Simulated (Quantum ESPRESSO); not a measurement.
# The (001) face of SnS2 (6-atom slab): surface electronic structure, part 4 of 8

Aim: the bands that angle-resolved photoemission would see on the (001) face of SnS2 (6-atom slab), and the vacuum level.

Quantum ESPRESSO 7.5; DFT, PBE, plane waves, ultrasoft GBRV pseudopotentials, scalar-relativistic (the session's first sound run).

So far, gap on the k-mesh (eV): step 2 (the crystal that the slab is cut from: self-consistent run) 1.42.

## 5. Relaxing the atoms

System of this step: SnS2. The cell holds 6 atoms: 4 S and 2 Sn. Its edges and angles: a = 3.639 Å, b = 3.639 Å, c = 21.802 Å, α = 90.0°, β = 90.0°, γ = 120.0°. It derives from SnS2. How the cell was made: stoichiometric; both faces alike. Regions: L1, 1 atom (1 S); L2, 1 atom (1 Sn); L3, 1 atom (1 S); rest, 3 atoms (2 S and 1 Sn). Vacuum lies along c.

The cut or typed positions aren't at rest, and spectra shift with geometry, so the relaxation comes first. 2 atoms are held to stand for the bulk.

Input file relax.in:

```
&control
  calculation = 'relax'
  prefix = 'pes'
  outdir = './tmp'
  pseudo_dir = './pp'
  tprnfor = .true.
  nstep = 45
  forc_conv_thr = 0.00117
/
&system
  ibrav = 0
  nat = 6
  ntyp = 2
  ecutwfc = 40.0
  ecutrho = 200.0
  occupations = 'smearing'
  nbnd = 34
  smearing = 'fd'
  degauss = 0.00147
/
&electrons
  conv_thr = 3.6e-08
  mixing_beta = 0.3
  electron_maxstep = 120
  mixing_mode = 'local-TF'
/
&ions
/
ATOMIC_SPECIES
S 32.0600 s_pbe_v1.4.uspp.F.UPF
Sn 118.7100 sn_pbe_v1.4.uspp.F.UPF
CELL_PARAMETERS angstrom
 3.639000000 0.000000000 0.000000000
 -1.819500000 3.151466444 0.000000000
 0.000000000 0.000000000 21.802000000
ATOMIC_POSITIONS crystal
S 0.666666667 0.333333333 0.701862214
Sn 0.000000000 0.000000000 0.634574810
S 0.333333333 0.666666667 0.567287405 0 0 0
S 0.666666667 0.333333333 0.432712595 0 0 0
Sn 0.000000000 0.000000000 0.365425190
S 0.333333333 0.666666667 0.298137786
K_POINTS automatic
6 6 1 0 0 0
```

Command:

```console
$ OMP_NUM_THREADS=1 mpirun -n 4 pw.x -nk 4 -in relax.in > relax.out
```

What it wrote:

```text
[banner, memory and clock lines left out]
Program PWSCF v.7.5 starts

          URL

     Message from routine setup:
     using ibrav=0 with symmetry is DISCOURAGED, use correct ibrav instead

     G-vector sticks info

     bravais-lattice index     =            0
     lattice parameter (alat)  =       6.8767  a.u.
     unit-cell volume          =    1687.2820 (a.u.)^3
     number of atoms/cell      =            6
     number of atomic types    =            2
     number of electrons       =        52.00
     number of Kohn-Sham states=           34
     kinetic-energy cutoff     =      40.0000  Ry
     charge density cutoff     =     200.0000  Ry
     scf convergence threshold =      3.6E-08
     mixing beta               =       0.3000
     number of iterations used =            8  local-TF  mixing
     energy convergence thresh.=      1.0E-04
     force convergence thresh. =      1.2E-03
     Exchange-correlation=  SLA  PW   PBX  PBC
                           (   1   4   3   4   0   0   0)
     nstep                     =           45

     celldm(1)=   6.876713  celldm(2)=   0.000000  celldm(3)=   0.000000
     celldm(4)=   0.000000  celldm(5)=   0.000000  celldm(6)=   0.000000

     crystal axes: (cart. coord. in units of alat)
               a(1) = (   1.000000   0.000000   0.000000 )
               a(2) = (  -0.500000   0.866025   0.000000 )
               a(3) = (   0.000000   0.000000   5.991206 )

     reciprocal axes: (cart. coord. in units 2 pi/alat)
               b(1) = (  1.000000  0.577350 -0.000000 )
               b(2) = (  0.000000  1.154701  0.000000 )
               b(3) = (  0.000000 -0.000000  0.166911 )

     PseudoPot. # 1 for S  read from file:
     ./pp/s_pbe_v1.4.uspp.F.UPF
     Pseudo is Ultrasoft + core correction, Zval =  6.0
     Generated by new atomic code, or converted to UPF format
     Using radial grid of  907 points,  6 beta functions with:
                l(1) =   0
                l(2) =   0
                l(3) =   1
                l(4) =   1
                l(5) =   2
                l(6) =   2
     Q(r) pseudized with  8 coefficients,  rinner =    1.300   1.300   1.300
                                                       1.300   1.300

     PseudoPot. # 2 for Sn read from file:
     ./pp/sn_pbe_v1.4.uspp.F.UPF
     Pseudo is Ultrasoft + core correction, Zval = 14.0
     Generated by new atomic code, or converted to UPF format
     Using radial grid of  891 points,  6 beta functions with:
                l(1) =   0
                l(2) =   0
                l(3) =   1
                l(4) =   1
                l(5) =   2
                l(6) =   2
     Q(r) pseudized with  8 coefficients,  rinner =    1.350   1.350   1.350
                                                       1.350   1.350

     atomic species   valence    mass     pseudopotential
     S                 6.00    32.06000     S ( 1.00)
     Sn               14.00   118.71000     Sn( 1.00)

     12 Sym. Ops., with inversion, found

   Cartesian axes

     site n.     atom                  positions (alat units)
         1        S      tau(   1) = (   0.5000000   0.2886751   4.2050014  )
         2        Sn     tau(   2) = (   0.0000000   0.0000000   3.8018686  )
         3        S      tau(   3) = (  -0.0000000   0.5773503   3.3987359  )
         4        S      tau(   4) = (   0.5000000   0.2886751   2.5924705  )
         5        Sn     tau(   5) = (   0.0000000   0.0000000   2.1893377  )
         6        S      tau(   6) = (  -0.0000000   0.5773503   1.7862050  )

     number of k points=     7  Fermi-Dirac smearing, width (Ry)=  0.0015
                       cart. coord. in units 2pi/alat
        k(    1) = (   0.0000000   0.0000000   0.0000000), wk =   0.0555556
        k(    2) = (   0.0000000   0.1924501   0.0000000), wk =   0.3333333
        k(    3) = (   0.0000000   0.3849002   0.0000000), wk =   0.3333333
        k(    4) = (   0.0000000  -0.5773503   0.0000000), wk =   0.1666667
        k(    5) = (   0.1666667   0.2886751   0.0000000), wk =   0.3333333
        k(    6) = (   0.1666667   0.4811252   0.0000000), wk =   0.6666667
        k(    7) = (   0.3333333   0.5773503   0.0000000), wk =   0.1111111

     Dense  grid:    80693 G-vectors     FFT dimensions: (  32,  32, 192)

     Smooth grid:    57555 G-vectors     FFT dimensions: (  27,  27, 180)

     Initial potential from superposition of free atoms

     starting charge      49.9998, renormalised to      52.0000

     negative rho (up, down):  1.413E-04 0.000E+00
     Starting wfcs are   34 randomized atomic wfcs

     per-process dynamical memory:    64.0 Mb

     Self-consistent Calculation

     iteration #  1     ecut=    40.00 Ry     beta= 0.30
     Davidson diagonalization with overlap
     ethr =  1.00E-02,  avg # of iterations =  3.1

     negative rho (up, down):  3.343E-05 0.000E+00

     total energy              =    -415.25988289 Ry
     estimated scf accuracy    <       1.05940658 Ry

     iteration #  2     ecut=    40.00 Ry     beta= 0.30
     Davidson diagonalization with overlap
     ethr =  2.04E-03,  avg # of iterations =  1.4

     negative rho (up, down):  3.279E-04 0.000E+00

     total energy              =    -414.87588984 Ry
     estimated scf accuracy    <       0.69023823 Ry

     iteration #  3     ecut=    40.00 Ry     beta= 0.30
     Davidson diagonalization with overlap
     ethr =  1.33E-03,  avg # of iterations =  2.0

     negative rho (up, down):  8.470E-04 0.000E+00

     total energy              =    -415.02832104 Ry
     estimated scf accuracy    <       0.02150188 Ry

     iteration #  4     ecut=    40.00 Ry     beta= 0.30
     Davidson diagonalization with overlap
     ethr =  4.13E-05,  avg # of iterations =  9.4

     negative rho (up, down):  3.054E-03 0.000E+00

     total energy              =    -415.02641136 Ry
     estimated scf accuracy    <       0.01208956 Ry

     iteration #  5     ecut=    40.00 Ry     beta= 0.30
     Davidson diagonalization with overlap
     ethr =  2.32E-05,  avg # of iterations =  2.0

     negative rho (up, down):  3.606E-03 0.000E+00

     total energy              =    -415.02494663 Ry
     estimated scf accuracy    <       0.00584699 Ry

     iteration #  6     ecut=    40.00 Ry     beta= 0.30
     Davidson diagonalization with overlap
     ethr =  1.12E-05,  avg # of iterations =  2.0

     negative rho (up, down):  3.620E-03 0.000E+00

     total energy              =    -415.02649145 Ry
     estimated scf accuracy    <       0.00027563 Ry

     iteration #  7     ecut=    40.00 Ry     beta= 0.30
[...]
smearing contrib. (-TS)   =      -0.00000000 Ry
     internal energy E=F+TS    =    -415.02828682 Ry

     The total energy is F=E-TS. E is the sum of the following terms:
     one-electron contribution =   -1568.01067250 Ry
     hartree contribution      =     802.75373701 Ry
     xc contribution           =    -119.93402665 Ry
     ewald contribution        =     470.16267532 Ry

     convergence has been achieved in  10 iterations

[...]
Forces acting on atoms (cartesian axes, Ry/au):

[...]
atom    5 type  2   force =     0.00000000    0.00000000   -0.00230129
     atom    6 type  1   force =     0.00000000    0.00000000    0.00135821

     Total force =     0.003779     Total SCF correction =     0.000081
     Energy error            =      2.3E-05 Ry
     Gradient error          =      2.3E-03 Ry/Bohr

     number of scf cycles    =   7
     number of bfgs steps    =   6

     energy             old  =    -415.0282637912 Ry
     energy             new  =    -415.0282868152 Ry

     CASE: energy            _new < energy            _old

     new trust radius        =       0.0055084556 bohr
     new conv_thr            =       0.0000000004 Ry

ATOMIC_POSITIONS (crystal)
S                0.6666666670        0.3333333330        0.7050632946
Sn              -0.0000000000       -0.0000000000        0.6362645704
S                0.3333333330        0.6666666670        0.5672874050    0   0   0
S                0.6666666670        0.3333333330        0.4327125950    0   0   0
Sn               0.0000000000        0.0000000000        0.3637354296
S                0.3333333330        0.6666666670        0.2949367054

     XML data file
     NEW-OLD atomic charge density approx. for the potential

[...]
per-process dynamical memory:    73.3 Mb

     Self-consistent Calculation

[...]
total energy              =    -415.02829952 Ry
[...]
iteration #  4     ecut=    40.00 Ry     beta= 0.30
     Davidson diagonalization with overlap
     ethr =  3.71E-09,  avg # of iterations =  4.1

[...]
total energy              =    -415.02830016 Ry
     estimated scf accuracy    <       0.00000137 Ry

     iteration #  5     ecut=    40.00 Ry     beta= 0.30
     Davidson diagonalization with overlap
     ethr =  2.64E-09,  avg # of iterations =  1.3

     negative rho (up, down):  7.789E-05 0.000E+00

     total energy              =    -415.02830007 Ry
     estimated scf accuracy    <       0.00000067 Ry

     iteration #  6     ecut=    40.00 Ry     beta= 0.30
     Davidson diagonalization with overlap
     ethr =  1.30E-09,  avg # of iterations =  2.0

     negative rho (up, down):  5.223E-05 0.000E+00

     total energy              =    -415.02830011 Ry
     estimated scf accuracy    <       0.00000010 Ry

     iteration #  7     ecut=    40.00 Ry     beta= 0.30
     Davidson diagonalization with overlap
     ethr =  1.85E-10,  avg # of iterations =  2.3

     negative rho (up, down):  4.231E-05 0.000E+00

     total energy              =    -415.02830014 Ry
     estimated scf accuracy    <       0.00000002 Ry

     iteration #  8     ecut=    40.00 Ry     beta= 0.30
     Davidson diagonalization with overlap
     ethr =  3.81E-11,  avg # of iterations =  2.7

     negative rho (up, down):  3.689E-05 0.000E+00

     total energy              =    -415.02830013 Ry
     estimated scf accuracy    <          7.3E-09 Ry

     iteration #  9     ecut=    40.00 Ry     beta= 0.30
     Davidson diagonalization with overlap
     ethr =  1.40E-11,  avg # of iterations =  2.4

     negative rho (up, down):  3.167E-05 0.000E+00

     total energy              =    -415.02830014 Ry
     estimated scf accuracy    <          1.9E-09 Ry

     iteration # 10     ecut=    40.00 Ry     beta= 0.30
     Davidson diagonalization with overlap
     ethr =  3.57E-12,  avg # of iterations =  2.7

     negative rho (up, down):  3.131E-05 0.000E+00

     total energy              =    -415.02830014 Ry
     estimated scf accuracy    <          4.9E-10 Ry

     iteration # 11     ecut=    40.00 Ry     beta= 0.30
     Davidson diagonalization with overlap
     ethr =  9.51E-13,  avg # of iterations =  2.4

     negative rho (up, down):  3.151E-05 0.000E+00

     End of self-consistent calculation

          k = 0.0000 0.0000 0.0000 (  7091 PWs)   bands (ev):

[...]
5.9876   5.9876

          k = 0.0000 0.1925 0.0000 (  7176 PWs)   bands (ev):

[...]
6.3994   6.5584

          k = 0.0000 0.3849 0.0000 (  7224 PWs)   bands (ev):

[...]
6.8278   7.1256

          k = 0.0000-0.5774 0.0000 (  7242 PWs)   bands (ev):

[...]
6.7457   6.7864

          k = 0.1667 0.2887 0.0000 (  7211 PWs)   bands (ev):

[...]
6.8001   7.0884

          k = 0.1667 0.4811 0.0000 (  7224 PWs)   bands (ev):

   -20.4493 -20.4492 -20.3759 -20.3759 -20.3565 -20.3564 -20.3164 -20.3164
   -20.2964 -20.2963 -11.3331 -11.2740 -10.6061 -10.5485  -6.1785  -6.1383
    -3.7446  -3.5173  -2.6774  -2.4906  -1.9699  -1.7823  -0.7100  -0.3850
    -0.0443   0.0681   2.7321   2.8755   5.8096   6.2277   6.3862   6.7441
     6.9606   7.2391

          k = 0.3333 0.5774 0.0000 (  7221 PWs)   bands (ev):

   -20.4146 -20.4146 -20.4143 -20.4143 -20.3320 -20.3320 -20.3319 -20.3319
   -20.3013 -20.3012 -10.7185 -10.7185 -10.7004 -10.7004  -6.4984  -6.4591
    -3.3292  -3.3292  -3.0669  -3.0669  -2.8898  -2.7033  -0.5982  -0.5982
    -0.0710  -0.0710   2.7157   3.2259   6.0629   6.0629   6.8271   6.8271
     7.7348   8.1001

     the Fermi energy is     1.0572 ev

!    total energy              =    -415.02830014 Ry
     estimated scf accuracy    <          1.1E-10 Ry
     smearing contrib. (-TS)   =      -0.00000000 Ry
     internal energy E=F+TS    =    -415.02830014 Ry

     The total energy is F=E-TS. E is the sum of the following terms:
     one-electron contribution =   -1566.98499825 Ry
     hartree contribution      =     802.24805314 Ry
     xc contribution           =    -119.93426230 Ry
     ewald contribution        =     469.64290728 Ry

     convergence has been achieved in  11 iterations

     negative rho (up, down):  3.151E-05 0.000E+00

     Forces acting on atoms (cartesian axes, Ry/au):

     atom    1 type  1   force =    -0.00000000    0.00000000   -0.00016056
     atom    2 type  2   force =     0.00000000    0.00000000    0.00002640
     atom    3 type  1   force =    -0.00000000    0.00000000    0.00596431
     atom    4 type  1   force =     0.00000000    0.00000000   -0.00596431
     atom    5 type  2   force =     0.00000000   -0.00000000   -0.00002640
     atom    6 type  1   force =     0.00000000    0.00000000    0.00016056

     Total force =     0.000230     Total SCF correction =     0.000051
     SCF correction compared to forces is large: reduce conv_thr to get better values
     Energy error            =      1.3E-05 Ry
     Gradient error          =      1.6E-04 Ry/Bohr

     bfgs converged in   8 scf cycles and   7 bfgs steps
     (criteria: energy <  1.0E-04 Ry, force <  1.2E-03 Ry/Bohr)

     End of BFGS Geometry Optimization

     Final energy             =    -415.0283001367 Ry

     File ./tmp/pes.bfgs deleted, as requested
Begin final coordinates

ATOMIC_POSITIONS (crystal)
S                0.6666666670        0.3333333330        0.7050632946
Sn              -0.0000000000       -0.0000000000        0.6362645704
S                0.3333333330        0.6666666670        0.5672874050    0   0   0
S                0.6666666670        0.3333333330        0.4327125950    0   0   0
Sn               0.0000000000        0.0000000000        0.3637354296
S                0.3333333330        0.6666666670        0.2949367054
End final coordinates

     XML data file, charge density, pseudopotentials, collected wavefunctions

                                        0.00s GPU  (     683 calls)
```

Elapsed: 1.9 min, on 4 MPI ranks of Intel Xeon 6975P-C (Granite Rapids), shared host.

Relaxation path:

```csv
step,energy less that of the first step (eV),largest force (eV/Å)
1,0.0000,0.3627
2,-0.0050,0.2904
3,-0.0098,0.2273
4,-0.0158,0.1526
5,-0.0223,0.1490
6,-0.0257,0.1003
7,-0.0261,0.1260
8,-0.0262,0.1533
```

The atoms that moved most (Å):

```csv
atom,dx,dy,dz,length
S6,0.000,0.000,-0.070,0.070
S1,0.000,0.000,0.070,0.070
Sn5,0.000,0.000,-0.037,0.037
Sn2,0.000,0.000,0.037,0.037
```

Final coordinates:

```xyz
6
Lattice="3.6390 0.0000 0.0000 -1.8195 3.1515 0.0000 0.0000 0.0000 21.8020" Properties=species:S:1:pos:R:3
S     1.8195    1.0505   15.3718
Sn    0.0000    0.0000   13.8718
S     0.0000    2.1010   12.3680
S     1.8195    1.0505    9.4340
Sn    0.0000    0.0000    7.9302
S     0.0000    2.1010    6.4302
```

A gap read on the k-mesh alone can miss the band edges.

This step gave:

```
free energy       : -5646.7477 eV
Fermi energy      : 1.057 eV
gap on the k-mesh : 1.438 eV
```

The relaxation ends 4.4 meV an atom lower, with a reported largest force of 0.15 eV/Å.

(Part 4 of 8 ends here.)

[Logs are printed without paths, hosts, clocks, repeated set-up lines and the standing remarks that a program may print on its own settings, such as how far it seeks lower states.]

[Hosts, paths, dates, database ids (printed as entryN), source tags and the programs' standing remarks are cut or masked in the printed files.]

[Maps of the electrostatic potential energy from the unnamed code leave out the sawtooth potential of an applied field or a dipole correction, so their vacuum need not be flat; work functions include it.]
